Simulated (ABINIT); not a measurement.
# Barium (Im-3m): electron-phonon coupling, part 5 of 5

How strong is the electron-phonon coupling in Barium (Im-3m)?

ABINIT 10.8.3; DFT PBEsol, scalar-relativistic, plane waves, PseudoDojo norm-conserving pseudopotentials.

So far, electron-phonon coupling constant: step 10 (coupling on the Fermi surface) 0.321. Also logarithmic mean frequency weighted by the coupling (K): step 10 55.7. The relaxed cell has a = 4.891 Å (conventional setting).

The database entry behind the starting cell differs from later determinations by our own check (0.1 to 0.3 % short, probably kX units), so it need not match the best structure at ambient conditions.

## (11) Coupling on the Fermi surface

The same sum with Gaussians of 0.14 eV shows how far λ hangs on the way of summing.

Contents of eph.abi:

```
# electron-phonon driver
optdriver 7
eph_task 1
getwfk_filepath "nscfo_WFK"
getddb_filepath "all_DDB"
getdvdb_filepath "all_DVDB"
ddb_ngqpt 4 4 4
eph_intmeth 1
eph_fsmear 0.005
eph_fsewin 0.15
symdynmat 0
dipdip 0
dipquad 0
quadquad 0
ph_ngqpt 12 12 12
ph_nqshift 1
ph_qshift 0.0 0.0 0.0
ph_intmeth 1
ph_smear 3.0 meV
ph_ndivsm 8
ph_nqpath 6
ph_qpath 
    0.0 0.0 0.0
    0.5 -0.5 0.5
    0.0 0.0 0.5
    0.0 0.0 0.0
    0.25 0.25 0.25
    0.5 -0.5 0.5
prtphdos 0

# basis, mesh and filling
ecut 21.5
ngkpt 16 16 16
nshiftk 1
shiftk 0.0 0.0 0.0
istwfk *1
occopt 7
tsmear 0.01
nband 11
nstep 100
diemac 1000000.0
prtebands 0
prtgsr 0

# cell and atoms
acell 3*1.0 Angstrom
rprim 
    -2.445459851 2.445459851 2.445459851
    2.445459851 -2.445459851 2.445459851
    2.445459851 2.445459851 -2.445459851
ntypat 1
znucl 56
natom 1
typat 1
xred 
    0.0 0.0 0.0
pp_dirpath "./pseudo"
pseudos "Ba.upf"
```

Run with:

```bash
OMP_NUM_THREADS=1 mpirun -n 4 abinit eph.abi > eph.log
```

eph.abo, the main output file:

```text
[banners, grids, parts of the stress and lines that vanish by symmetry left out]
- input  file    -> eph.abi
- output file    -> eph.abo
- root for input  files -> ephi
- root for output files -> epho

 Symmetries : space group Im -3 m (#229); Bravais cI (body-center cubic)
================================================================================
 Values of the parameters that define the memory need of the present run
     intxc =       0    ionmov =       0      iscf =       7    lmnmax =       6
     lnmax =       6     mgfft =      36  mpssoang =       3    mqgrid =    3001
     natom =       1  nloc_mem =       1    nspden =       1   nspinor =       1
    nsppol =       1      nsym =      48    n1xccc =    2501    ntypat =       1
    occopt =       7   xclevel =       2
-    mband =          11        mffmem =           1         mkmem =          37
       mpw =        1926          nfft =       46656          nkpt =         145
================================================================================
================================================================================

--------------------------------------------------------------------------------
------------- Echo of variables that govern the present computation ------------
--------------------------------------------------------------------------------
-
- outvars: echo of selected default values
-   iomode0 =  0 , fftalg0 =312 , wfoptalg0 =  0
-
- outvars: echo of global parameters not present in the input file
-  max_nthreads =    1
-
 -outvars: echo values of preprocessed input variables --------
            acell      1.8897261259E+00  1.8897261259E+00  1.8897261259E+00 Bohr
              amu      1.37327000E+02
        ddb_ngqpt        4    4    4
           dipdip           0
          dipquad           0
             ecut      2.15000000E+01 Hartree
       eph_fsewin      1.50000000E-01 Hartree
       eph_fsmear      5.00000000E-03 Hartree
      eph_intmeth           1
-          fftalg         312
           istwfk        1    0    0    0    0    0    0    0    1    0
                         0    0    0    0    0    0    0    0    0    0
                         0    0    0    0    0    0    0    0    0    0
                         0    0    0    0    0    0    0    0    0    0
                         0    0    0    0    0    0    0    0    0    0
                       outvar_i_n : Printing only first  50 k-points.
              ixc     -116133
              kpt      0.00000000E+00  0.00000000E+00  0.00000000E+00
                       6.25000000E-02  0.00000000E+00  0.00000000E+00
                       1.25000000E-01  0.00000000E+00  0.00000000E+00
                       1.87500000E-01  0.00000000E+00  0.00000000E+00
                       [...]
                       outvar_i_n : Printing only first  50 k-points.
         kptrlatt       16    0    0      0   16    0      0    0   16
          kptrlen      1.28067819E+02
P           mkmem          37
            natom           1
            nband          11
            ngfft          36      36      36
             nkpt         145
            nstep         100
             nsym          48
           ntypat           1
              occ      2.000000  2.000000  2.000000  2.000000  2.000000  0.000000
                       0.000000  0.000000  0.000000  0.000000  0.000000
                       2.000000  2.000000  2.000000  2.000000  2.000000  0.000000
                       0.000000  0.000000  0.000000  0.000000  0.000000
                       [...]
                       prtocc : prtvol=0, do not print more k-points.
           occopt           7
        optdriver           7
       ph_intmeth        1
        ph_ndivsm           8
         ph_ngqpt       12   12   12
        ph_nqpath           6
         ph_smear      1.10247967E-04 Hartree
        prtebands           0
           prtgsr           0
         prtphdos           0
         quadquad           0
            rprim     -2.4454598510E+00  2.4454598510E+00  2.4454598510E+00
                       2.4454598510E+00 -2.4454598510E+00  2.4454598510E+00
                       2.4454598510E+00  2.4454598510E+00 -2.4454598510E+00
          spgroup         229
        symdynmat        0
           symrel      1  0  0   0  1  0   0  0  1      -1  0  0   0 -1  0   0  0 -1
                      -1 -1 -1   0  0  1   0  1  0       1  1  1   0  0 -1   0 -1  0
                       0  1  0   1  0  0  -1 -1 -1       0 -1  0  -1  0  0   1  1  1
                       0  0  1  -1 -1 -1   1  0  0       0  0 -1   1  1  1  -1  0  0
                       [...]
            typat      1
              wtk        0.00024    0.00293    0.00293    0.00293    0.00293    0.00293
                         0.00293    0.00293    0.00146    0.00586    0.01172    0.01172
                         0.01172    0.01172    0.01172    0.01172    0.00586    0.01172
                         0.01172    0.01172    0.01172    0.00586    0.00586    0.01172
                       [...]
                       outvars : Printing only first  50 k-points.
            znucl       56.00000

================================================================================

 chkinp: Checking input parameters for consistency.

================================================================================
== DATASET  1 ==================================================================
-   mpi_nproc: 4, omp_nthreads: 1 (-1 if OMP is not activated)

--- !DatasetInfo
iteration_state: {dtset: 1, }
dimensions: {natom: 1, nkpt: 145, mband: 11, nsppol: 1, nspinor: 1, nspden: 1, mpw: 1926, }
cutoff_energies: {ecut:  21.5, pawecutdg:  -1.0, }
electrons: {nelect:   1.00000000E+01, charge:   0.00000000E+00, occopt:   7.00000000E+00, tsmear:   1.00000000E-02, }
meta: {optdriver: 7, eph_task: 1, }
...

 mkfilename: getwfk from: nscfo_WFK

 mkfilename: getddb from: all_DDB

 mkfilename: getdvdb from: all_DVDB

- Reading GS states from WFK file: nscfo_WFK
- Reading DDB from file: all_DDB
- Reading DVDB from file: all_DVDB

  ==== Info on the Cryst% object ====
 Real(R)+Recip(G) space primitive vectors, cartesian coordinates (Bohr,Bohr^-1):
 R(1)= -4.6212494  4.6212494  4.6212494  G(1)=  0.0000000  0.1081958  0.1081958
 R(2)=  4.6212494 -4.6212494  4.6212494  G(2)=  0.1081958  0.0000000  0.1081958
 R(3)=  4.6212494  4.6212494 -4.6212494  G(3)=  0.1081958  0.1081958  0.0000000
 Unit cell volume ucvol=  3.9476460E+02 bohr^3
 Angles (23,13,12)=  1.09471221E+02  1.09471221E+02  1.09471221E+02 degrees
 Time-reversal symmetry is present
 Reduced atomic positions [iatom, xred, symbol]:
    1)    0.0000000  0.0000000  0.0000000  Ba

 DDB file with 8 blocks has been read.
- Cannot find dielectric tensor and Born effective charges in DDB file: all_DDB
 Values initialized with zeros.
- Cannot find quadrupole tensor in DDB file: all_DDB
 Values initialized with zeros.
       Homogeneous q point set in the B.Z.
 Grid q points  :       64
  1)   0.00000000E+00  0.00000000E+00  0.00000000E+00
  2)   2.50000000E-01  0.00000000E+00  0.00000000E+00
  3)   5.00000000E-01  0.00000000E+00  0.00000000E+00
  4)  -2.50000000E-01  0.00000000E+00  0.00000000E+00
  5)   0.00000000E+00  2.50000000E-01  0.00000000E+00
  6)   2.50000000E-01  2.50000000E-01  0.00000000E+00
  7)   5.00000000E-01  2.50000000E-01  0.00000000E+00
  8)  -2.50000000E-01  2.50000000E-01  0.00000000E+00
  9)   0.00000000E+00  5.00000000E-01  0.00000000E+00
 10)   2.50000000E-01  5.00000000E-01  0.00000000E+00
 11)   5.00000000E-01  5.00000000E-01  0.00000000E+00
 12)  -2.50000000E-01  5.00000000E-01  0.00000000E+00
 13)   0.00000000E+00 -2.50000000E-01  0.00000000E+00
 14)   2.50000000E-01 -2.50000000E-01  0.00000000E+00
[...]
58)   2.50000000E-01  5.00000000E-01 -2.50000000E-01
 59)   5.00000000E-01  5.00000000E-01 -2.50000000E-01
 60)  -2.50000000E-01  5.00000000E-01 -2.50000000E-01
 61)   0.00000000E+00 -2.50000000E-01 -2.50000000E-01
 62)   2.50000000E-01 -2.50000000E-01 -2.50000000E-01
 63)   5.00000000E-01 -2.50000000E-01 -2.50000000E-01
 64)  -2.50000000E-01 -2.50000000E-01 -2.50000000E-01

 The interatomic forces have been obtained

--- Pseudopotential description ------------------------------------------------
- pspini: atom type   1  psp file is ./pseudo/Ba.upf

   2.63741813E+02                                ecore*ucvol(ha*bohr**3)
--------------------------------------------------------------------------------

 Linear tetrahedron method.
 Mesh step:  10.0 (meV) with npts: 4054
 From emin: -26.7 to emax:  13.9 (eV)
 Number of k-points in the IBZ: 145
 Fermi level:   4.48228250E+00 (eV)
 Total electron DOS at Fermi level in states/eV:   1.18919238E+00
 Total number of electrons at eF:   10.0

- Writing electron DOS to file: epho_EDOS

 ==== Fermi surface info ====
 FS integration done with gaussian method and broadening:  0.1 (meV)
 Total number of k-points in the full mesh: 4096
 For spin: 1
    Number of BZ k-points close to the Fermi surface: 4096 [100.0 %]
    Maximum number of bands crossing the Fermi level: 6
    min band: 5
    Max band: 10

 q-point =    0.000000E+00    0.000000E+00    0.000000E+00
 Mode number    Frequency (Ha)  Linewidth (Ha)  Lambda(q,n)
    1        0.000000E+00    0.000000E+00    0.000000E+00
    2        0.000000E+00    0.000000E+00    0.000000E+00
    3        0.000000E+00    0.000000E+00    0.000000E+00

 q-point =    2.500000E-01    0.000000E+00    0.000000E+00
 Mode number    Frequency (Ha)  Linewidth (Ha)  Lambda(q,n)
    1        8.129568E-05    7.906292E-08    1.176753E-01
    2        1.673299E-04    7.783694E-08    2.734550E-02
    3        2.418907E-04    3.701816E-07    6.223342E-02

 q-point =    5.000000E-01    0.000000E+00    0.000000E+00
 Mode number    Frequency (Ha)  Linewidth (Ha)  Lambda(q,n)
    1        1.107798E-04    9.446382E-07    7.571675E-01
    2        2.386318E-04    5.178592E-07    8.945457E-02
    3        3.585227E-04    1.243894E-07    9.519133E-03

 q-point =    2.500000E-01    2.500000E-01    0.000000E+00
 Mode number    Frequency (Ha)  Linewidth (Ha)  Lambda(q,n)
    1        1.625561E-04    4.640103E-07    1.727303E-01
    2        2.524751E-04    4.361537E-07    6.730540E-02
    3        3.255656E-04    6.041452E-07    5.606755E-02

 q-point =    2.500000E-01    2.500000E-01    2.500000E-01
 Mode number    Frequency (Ha)  Linewidth (Ha)  Lambda(q,n)
    1        2.699132E-04    1.361368E-06    1.838123E-01
    2        2.699132E-04    1.361368E-06    1.838123E-01
[...]
q-point =   -2.500000E-01    2.500000E-01    2.500000E-01
 Mode number    Frequency (Ha)  Linewidth (Ha)  Lambda(q,n)
[...]
3        2.359449E-04    2.047837E-07    3.618441E-02

 q-point =    5.000000E-01    5.000000E-01    2.500000E-01
 Mode number    Frequency (Ha)  Linewidth (Ha)  Lambda(q,n)
    1        2.131944E-04    2.637165E-07    5.707334E-02
    2        2.891481E-04    1.528101E-07    1.797872E-02
    3        3.482722E-04    1.647140E-07    1.335796E-02

 q-point =    5.000000E-01    5.000000E-01    5.000000E-01
 Mode number    Frequency (Ha)  Linewidth (Ha)  Lambda(q,n)
    1        3.433690E-04    4.786115E-07    3.993082E-02
    2        3.433690E-04    4.786115E-07    3.993082E-02
    3        3.433690E-04    4.786106E-07    3.993075E-02

 lambda=   0.2823

== END DATASET(S) ==============================================================
================================================================================

 -outvars: echo values of variables after computation
            acell      1.8897261259E+00  1.8897261259E+00  1.8897261259E+00 Bohr
           etotal      0.0000000000E+00
            fcart      0.0000000000E+00  0.0000000000E+00  0.0000000000E+00
           strten      0.0000000000E+00  0.0000000000E+00  0.0000000000E+00
================================================================================
```

The job ended after 1.7 min (4 MPI ranks of AMD EPYC 9R14 (Zen 4), shared host).

Read from the output:

| Quantity | Value |
| --- | --- |
| electron-phonon coupling constant | 0.2823 |
| logarithmic mean frequency weighted by the coupling | 54 K |

Couplings of single modes at the solved wavevectors; frequencies and widths converted from Hartree. Mode couplings:

```
  q (fractions)  mode  frequency (cm⁻¹)  lambda  linewidth (GHz)
       0.25 0 0     1              17.8  0.1177             0.52
       0.25 0 0     2              36.7  0.0273             0.51
       0.25 0 0     3              53.1  0.0622             2.44
        0.5 0 0     1              24.3  0.7572             6.22
        0.5 0 0     2              52.4  0.0895             3.41
        0.5 0 0     3              78.7  0.0095             0.82
    0.25 0.25 0     1              35.7  0.1727             3.05
    0.25 0.25 0     2              55.4  0.0673             2.87
    0.25 0.25 0     3              71.5  0.0561             3.98
 0.25 0.25 0.25     1              59.2  0.1838             8.96
 0.25 0.25 0.25     2              59.2  0.1838             8.96
 0.25 0.25 0.25     3              59.2  0.1838             8.96
-0.25 0.25 0.25     1                49  0.1034             3.44
-0.25 0.25 0.25     2              51.8  0.0362             1.35
-0.25 0.25 0.25     3              51.8  0.0362             1.35
   0.5 0.5 0.25     1              46.8  0.0571             1.74
   0.5 0.5 0.25     2              63.5   0.018             1.01
   0.5 0.5 0.25     3              76.4  0.0134             1.08
    0.5 0.5 0.5     1              75.4  0.0399             3.15
    0.5 0.5 0.5     2              75.4  0.0399             3.15
    0.5 0.5 0.5     3              75.4  0.0399             3.15
```

ω_log is not in the output file: it is worked out here from the mode couplings with the weights of the stars. The run also writes an interpolated α²F; it is smeared by 3 meV, which distorts soft spectra, and is not used here.

λ sums to 0.28 on the q mesh, where the acoustic modes at Γ count as zero, against 0.32 by tetrahedra; the strongest single coupling, 0.76, is that of mode 1 at q = (0.5 0 0).

## (12) Electron-phonon sums

The same sum with Gaussians of 0.27 eV shows how far λ hangs on the way of summing.

eph.abi: that of step 11 with these lines changed.

```diff
@@ -8,3 +8,3 @@
 eph_intmeth 1
-eph_fsmear 0.005
+eph_fsmear 0.01
 eph_fsewin 0.15
```

eph.abo, the main output file:

```text
[banners, grids, parts of the stress and lines that vanish by symmetry left out]
- input  file    -> eph.abi
- output file    -> eph.abo
- root for input  files -> ephi
[...]
Symmetries : space group Im -3 m (#229); Bravais cI (body-center cubic)
[...]
mpw =        1926          nfft =       46656          nkpt =         145
[...]
== DATASET  1 ==================================================================
[...]
cutoff_energies: {ecut:  21.5, pawecutdg:  -1.0, }
[...]
Total number of k-points in the full mesh: 4096
[...]
lambda=   0.4354
[...]
fcart      0.0000000000E+00  0.0000000000E+00  0.0000000000E+00
           strten      0.0000000000E+00  0.0000000000E+00  0.0000000000E+00
================================================================================

[key lines of the parts left out:]
Fermi level:   4.48228250E+00 (eV)
```

Elapsed: 1.7 min, on 4 MPI ranks; 6.7 min of CPU time.

Read from the output:

- electron-phonon coupling constant: 0.4354
- logarithmic mean frequency weighted by the coupling: 51.2 K

Couplings of single modes at the solved wavevectors; frequencies and widths converted from Hartree. Mode couplings:

```
  q (fractions)  mode  frequency (cm⁻¹)  lambda  linewidth (GHz)
       0.25 0 0     1              17.8  0.3547             1.57
       0.25 0 0     2              36.7  0.0716             1.34
       0.25 0 0     3              53.1   0.079             3.09
        0.5 0 0     1              24.3  0.9237             7.58
        0.5 0 0     2              52.4  0.0913             3.48
        0.5 0 0     3              78.7  0.0326             2.81
    0.25 0.25 0     1              35.7  0.2685             4.75
    0.25 0.25 0     2              55.4  0.0911             3.88
    0.25 0.25 0     3              71.5  0.0676              4.8
 0.25 0.25 0.25     1              59.2  0.1593             7.76
 0.25 0.25 0.25     2              59.2  0.1593             7.76
 0.25 0.25 0.25     3              59.2  0.1593             7.76
-0.25 0.25 0.25     1                49  0.1259             4.19
-0.25 0.25 0.25     2              51.8  0.0468             1.74
-0.25 0.25 0.25     3              51.8  0.0468             1.74
   0.5 0.5 0.25     1              46.8  0.1695             5.15
   0.5 0.5 0.25     2              63.5  0.0356             1.99
   0.5 0.5 0.25     3              76.4  0.0372             3.01
    0.5 0.5 0.5     1              75.4  0.0277             2.19
    0.5 0.5 0.5     2              75.4  0.0277             2.19
    0.5 0.5 0.5     3              75.4  0.0277             2.19
```

ω_log is not in the output file: it is worked out here from the mode couplings with the weights of the stars. The run also writes an interpolated α²F; it is smeared by 3 meV, which distorts soft spectra, and is not used here.

λ sums to 0.44 on the q mesh, where the acoustic modes at Γ count as zero, against 0.32 by tetrahedra; the strongest single coupling, 0.92, is that of mode 1 at q = (0.5 0 0).

## (13) The ways of summing compared

On a dense enough mesh, tetrahedra and narrow Gaussians give the same coupling.

λ by way of summing:

```
Fermi-surface sums  lambda (q mesh)  ω_log (K)  CPU time (s)
        tetrahedra           0.3205       55.7         124.5
 Gaussian 0.005 Ha           0.2823         54         400.7
  Gaussian 0.01 Ha           0.4354       51.2         402.7
```

An estimate of Tc was made after this but is left out: it hangs exponentially on λ, which these sums or this cell don't settle.

On the q mesh λ spans 0.28 to 0.44, so the value hangs on the way of summing and is not settled.

## (14) Results

```yaml
space_group_after_relaxation: Im-3m
volume_per_atom: 58.5 Å³
q_mesh: 4×4×4
lowest_mode_on_the_q_mesh_acoustic_ones_at_the_zone_centre_apart: 17.9 cm⁻¹
zero_point_energy_per_atom: 9.61 meV
heat_capacity_at_300_k: 24.8 J/(mol atoms K)
vibrational_entropy_at_300_k: 61.5 J/(mol atoms K)
electron_phonon_coupling_constant: 0.321
logarithmic_mean_frequency_weighted_by_the_coupling: 55.7 K
density_of_states_at_the_fermi_level: 1.19 states/eV/cell
imaginary_modes_on_the_q_mesh: none
```

What this shows: These meshes don't fix the electron-phonon coupling of Barium (Im-3m): λ on the q mesh runs from 0.28 to 0.44 with the way of summing, weak coupling throughout. Barium (Im-3m) is dynamically stable on the 4×4×4 mesh; its spectrum reaches 79 cm⁻¹. These are harmonic frequencies at zero temperature: anharmonic shifts and linewidths and thermal expansion are left out. Spin-orbit coupling is left out, which can matter for the heavy elements here. In a metal the frequencies hang on the k mesh and the smearing, most of all near Kohn anomalies. The relaxed cell is 7 % smaller in volume than the measured one, and all results belong to that cell.

[Host names and launcher messages were left out of these logs when they were recorded.]

[Logs are printed without paths, hosts, clocks, repeated set-up lines and the standing remarks that a program may print on its own settings, such as how far it seeks lower states.]

[Hosts, paths, dates, database ids (printed as entryN), source tags and the programs' standing remarks are cut or masked in the printed files.]
